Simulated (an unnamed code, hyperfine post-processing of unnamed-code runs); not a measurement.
# Muon sites in Li2Se, part 2 of 2

Aim: the sites at which an implanted muon comes to rest in Li2Se, and what a muon-spin experiment would see there. The muon is a hydrogen atom in the runs.

unnamed code; PBE.

So far. Step 2 (Start at (0.008, 0.005, 0.497), cell charge +1): Nearest to the muon at the end: Se 1.50 Å, Li 2.25 Å, Li 2.26 Å, Li 2.26 Å, Li 2.27 Å, Se 3.38 Å. The second moment of the nuclear dipoles gives a zero-field width Δ of 0.267 μs⁻¹. Step 3 (Start at (0.008, 0.005, 0.497), neutral cell): Nearest to the muon at the end: Li 2.52 Å, Li 2.54 Å, Li 2.55 Å, Li 2.57 Å, Li 2.57 Å, Li 2.60 Å. The cell's moment is 0.75 μB: the electron is only partly bound, so no coupling is read.

**4. Start at (0.136, 0.074, 0.199), cell charge +1 (continued)**

Level of this step: DFT, PBE, plane-wave PAW, PAW set soft_1, no spin, scalar-relativistic (unnamed code).

Relaxation path:

```tsv
step	energy less that of the first step (eV)	largest force component (eV/Å)
1	0.0000	3.2963
2	-0.6940	1.7627
3	-1.0009	0.6692
4	-1.1079	0.2112
5	-1.1420	0.1325
6	-1.1668	0.0868
7	-1.1806	0.0221
8	-1.1806	0.0223
9	-1.1811	0.1439
10	-1.1819	0.0040
11	-1.1819	0.0019
```

The atoms that moved most (Å):

```tsv
atom	dx	dy	dz	length
H13	-0.761	-0.412	0.219	0.893
Li9	0.157	0.127	0.028	0.204
Li6	0.142	0.113	-0.048	0.188
Li7	0.157	-0.059	0.028	0.170
Li12	0.142	-0.044	-0.048	0.156
Li8	-0.031	0.129	0.029	0.136
Li11	-0.014	0.112	-0.047	0.122
Se1	0.064	0.034	-0.088	0.114
```

Nearest to the muon at the end: Se 1.50 Å, Li 2.25 Å, Li 2.26 Å, Li 2.26 Å, Li 2.26 Å, Se 3.38 Å. The second moment of the nuclear dipoles gives a zero-field width Δ of 0.267 μs⁻¹.

**5. Start at (0.010, 0.005, 0.235), neutral cell**

The electron is added to the relaxed positive state, to see whether it binds there.

File input.yaml:

```yaml
crystal:
  lattice:
    - [6.005, 0.0, 0.0]
    - [0.0, 6.005, 0.0]
    - [0.0, 0.0, 6.005]
  atoms:
    - { symbol: Se, position: [0.0106130711, 0.0057424492, -0.0146675545] }
    - { symbol: Se, position: [0.5105803088, 0.505732524, -0.0029734958] }
    - { symbol: Se, position: [0.5105851728, 0.0056821732, 0.4968950736] }
    - { symbol: Se, position: [0.0105583282, 0.5057236229, 0.4968837828] }
    - { symbol: Li, position: [0.747676715, 0.7428506116, 0.7421615611] }
    - { symbol: Li, position: [0.2736691047, 0.2687895905, 0.7419419976] }
    - { symbol: Li, position: [0.276110013, 0.7401352597, 0.254713423] }
    - { symbol: Li, position: [0.7447747699, 0.2714674392, 0.2548349361] }
    - { symbol: Li, position: [0.2760957015, 0.2712092663, 0.2546295011] }
    - { symbol: Li, position: [0.744769853, 0.7398936339, 0.254904453] }
    - { symbol: Li, position: [0.7476632005, 0.2686405944, 0.7421030995] }
    - { symbol: Li, position: [0.2736530957, 0.742689572, 0.7420530172] }
    - { symbol: H, position: [0.0095306657, 0.0054132631, 0.2351002053], spin: 0.8 }
magnetization:
  spin_polarized: true
kpoints:
  mp_grid: { grid: [2, 2, 2] }
scf:
  lower_state_search: "off"
  occupations: { method: fermi_dirac, width: 0.02 }
hamiltonian:
  xc: pbe
  pseudopotentials: { kind: paw, paw: { folder: soft_1 } }
output:
  forces: true
# [... lines on directions and stored grids left out ...]
relax:
  f_tol: 0.03
  max_steps: 35
```

Launch:

```bash
dft run input.yaml --threads 4 --pin off --max-ram 8192MiB --backend cpu --events-out ev --progress --plain --runs-dir out
```

Numbers of over 12 decimals in the logs are rounded to 6 here.

The program printed:

```text
[...]
Crystal: 13 atoms, lattice volume = 216.540 Å³
Basis set: ecut = 420 eV, 4169 PW (Γ), exchange–correlation on 90×90×90 points (8 copies of the dense FFT grid, shifted against one another)
Bands: 58, of which v1, the nominal top of the filled ones, is band 45 counted from 1 (44 counted from 0)
Symmetry: 1 space group operations
[...]
k-points: 8
[...]
Starting moments: Σ|m| = 0.8 μB on 1 of 13 sites
[...]
SCF iter  11: F=-23542.334387 eV  HF=-23542.334387 eV  |F-HF|=2.61e-8  |Δ(HF+E_count)|=   9.98e-6  Δρ=5.02e-6 (↑4.87e-6 ↓5.02e-6)  dr2=3.45e-7  dr2_m=1.76e-8  M=0.251 μB ∫|m|=0.264 μB  ethr=4.54e-9  ⟨swp⟩=6.0  Hψ=5702  notcnv=0
SCF 1 converged in 11 iterations: F = -23542.334387 eV  dr2 = 3.45e-7
[...]
max |Σ_I F_I| component: 6.28e-5 eV/Å
--- Band table (eV; the first three rows and the last of 16) ---
[...]
--- Relaxed structure (8 steps of the walk, 8 accepted, 0 SCFs on fresh bases) ---
  F+E_penalty+E_count = -23542.96318569 eV   max|allowed force component| = 8.019e-3 eV/Å
  atoms:
    - { symbol: Se, position: [0.010526, 0.00571028, -0.034548] }
    - { symbol: Se, position: [0.510465, 0.505683, -0.00656068] }
    - { symbol: Se, position: [0.510524, 0.00566399, 0.490311] }
    - { symbol: Se, position: [0.010455, 0.505710, 0.490303] }
    - { symbol: Li, position: [0.756320, 0.751517, 0.734592] }
    - { symbol: Li, position: [0.264679, 0.259879, 0.734547] }
    - { symbol: Li, position: [0.253274, 0.762900, 0.243355] }
    - { symbol: Li, position: [0.767706, 0.248467, 0.243345] }
    - { symbol: Li, position: [0.253278, 0.248483, 0.243369] }
    - { symbol: Li, position: [0.767710, 0.762916, 0.243330] }
    - { symbol: Li, position: [0.756314, 0.259869, 0.734575] }
    - { symbol: Li, position: [0.264673, 0.751507, 0.734564] }
    - { symbol: H, position: [0.010359, 0.00566413, 0.347396] }
[key lines of the parts left out:]
SCF converged after 5 iterations
Magnetization: 0.7500 μB (44.8750 up, 44.1250 down)
Free energy (F): -23542.963186 eV
Fermi energy:    4.416612 eV
```

It took 26 s on 4 threads of Arm Neoverse V2, shared host; peak memory 0.7 GiB.

Step by step:

```tsv
step	energy less that of the first step (eV)	largest force component (eV/Å)
1	0.0000	1.5894
2	-0.1318	1.5408
3	-0.4071	0.7086
4	-0.5660	0.1830
5	-0.6082	0.1315
6	-0.6274	0.0756
7	-0.6283	0.0510
8	-0.6288	0.0080
```

The atoms that moved most (Å):

```tsv
atom	dx	dy	dz	length
H13	0.005	0.002	0.674	0.674
Li10	0.138	0.138	-0.070	0.207
Li8	0.138	-0.138	-0.069	0.207
Li7	-0.137	0.137	-0.068	0.205
Li9	-0.137	-0.136	-0.068	0.205
Se1	-0.001	0.000	-0.119	0.119
Li6	-0.054	-0.054	-0.044	0.088
Li12	-0.054	0.053	-0.045	0.088
```

Final coordinates:

```xyz
13
Lattice="6.0050 0.0000 0.0000 0.0000 6.0050 0.0000 0.0000 0.0000 6.0050" Properties=species:S:1:pos:R:3 pbc="T T T"
Se    0.0632    0.0343   -0.2075
Se    3.0653    3.0366   -0.0394
Se    3.0657    0.0340    2.9443
Se    0.0628    3.0368    2.9443
Li    4.5417    4.5129    4.4112
Li    1.5894    1.5606    4.4110
Li    1.5209    4.5812    1.4613
Li    4.6101    1.4920    1.4613
Li    1.5209    1.4921    1.4614
Li    4.6101    4.5813    1.4612
Li    4.5417    1.5605    4.4111
Li    1.5894    4.5128    4.4111
H     0.0622    0.0340    2.0861
```

Nearest to the muon at the end: Li 2.15 Å, Li 2.15 Å, Li 2.15 Å, Li 2.16 Å, Se 2.29 Å, Se 3.12 Å. The cell's moment is 0.75 μB: the electron is only partly bound, so no coupling is read.

**6. The sites together**

```tsv
start	cell charge	energy above the lowest of this charge (eV)	nearest atoms (Å)	A_iso (MHz)	Δ (μs⁻¹)
1	+1	0.00	Se 1.50, Li 2.25	-	0.267
1	0	0.02	Li 2.52, Li 2.54	-	-
2	+1	0.00	Se 1.50, Li 2.25	-	0.267
2	0	0.00	Li 2.15, Li 2.15	-	-
```

**7. Results**

| Property | Result |
| --- | --- |
| lowest site found, positive muon | Se 1.50, Li 2.25 Å; Δ 0.267 μs⁻¹ |
| lowest site found, neutral cell | Li 2.15, Li 2.15 Å; no coupling read |

The positive muon binds to one Se at 1.50 Å. In zero field the polarisation of the positive muon would relax on a scale of 1/Δ = 3.7 μs. Two starts end with the same nearest neighbours, probably on sites alike in the crystal; the cell's shape and the force tolerance can still part their energies a little. Only a few starting points were tried, so a lower site may exist. The muon is held at rest: its zero-point motion, several tenths of an eV, can reorder sites and changes contact couplings. A charged cell sits in a uniform background, and the muon's images lie only 6.0 Å apart, which can shift site energies by tenths of an eV. Semilocal functionals tend to spread the electron of a neutral centre too far.

[Logs are printed without paths, hosts, clocks, repeated set-up lines and the standing remarks that a program may print on its own settings, such as how far it seeks lower states.]

[Hosts, paths, dates, database ids (printed as entryN), source tags and the programs' standing remarks are cut or masked in the printed files.]
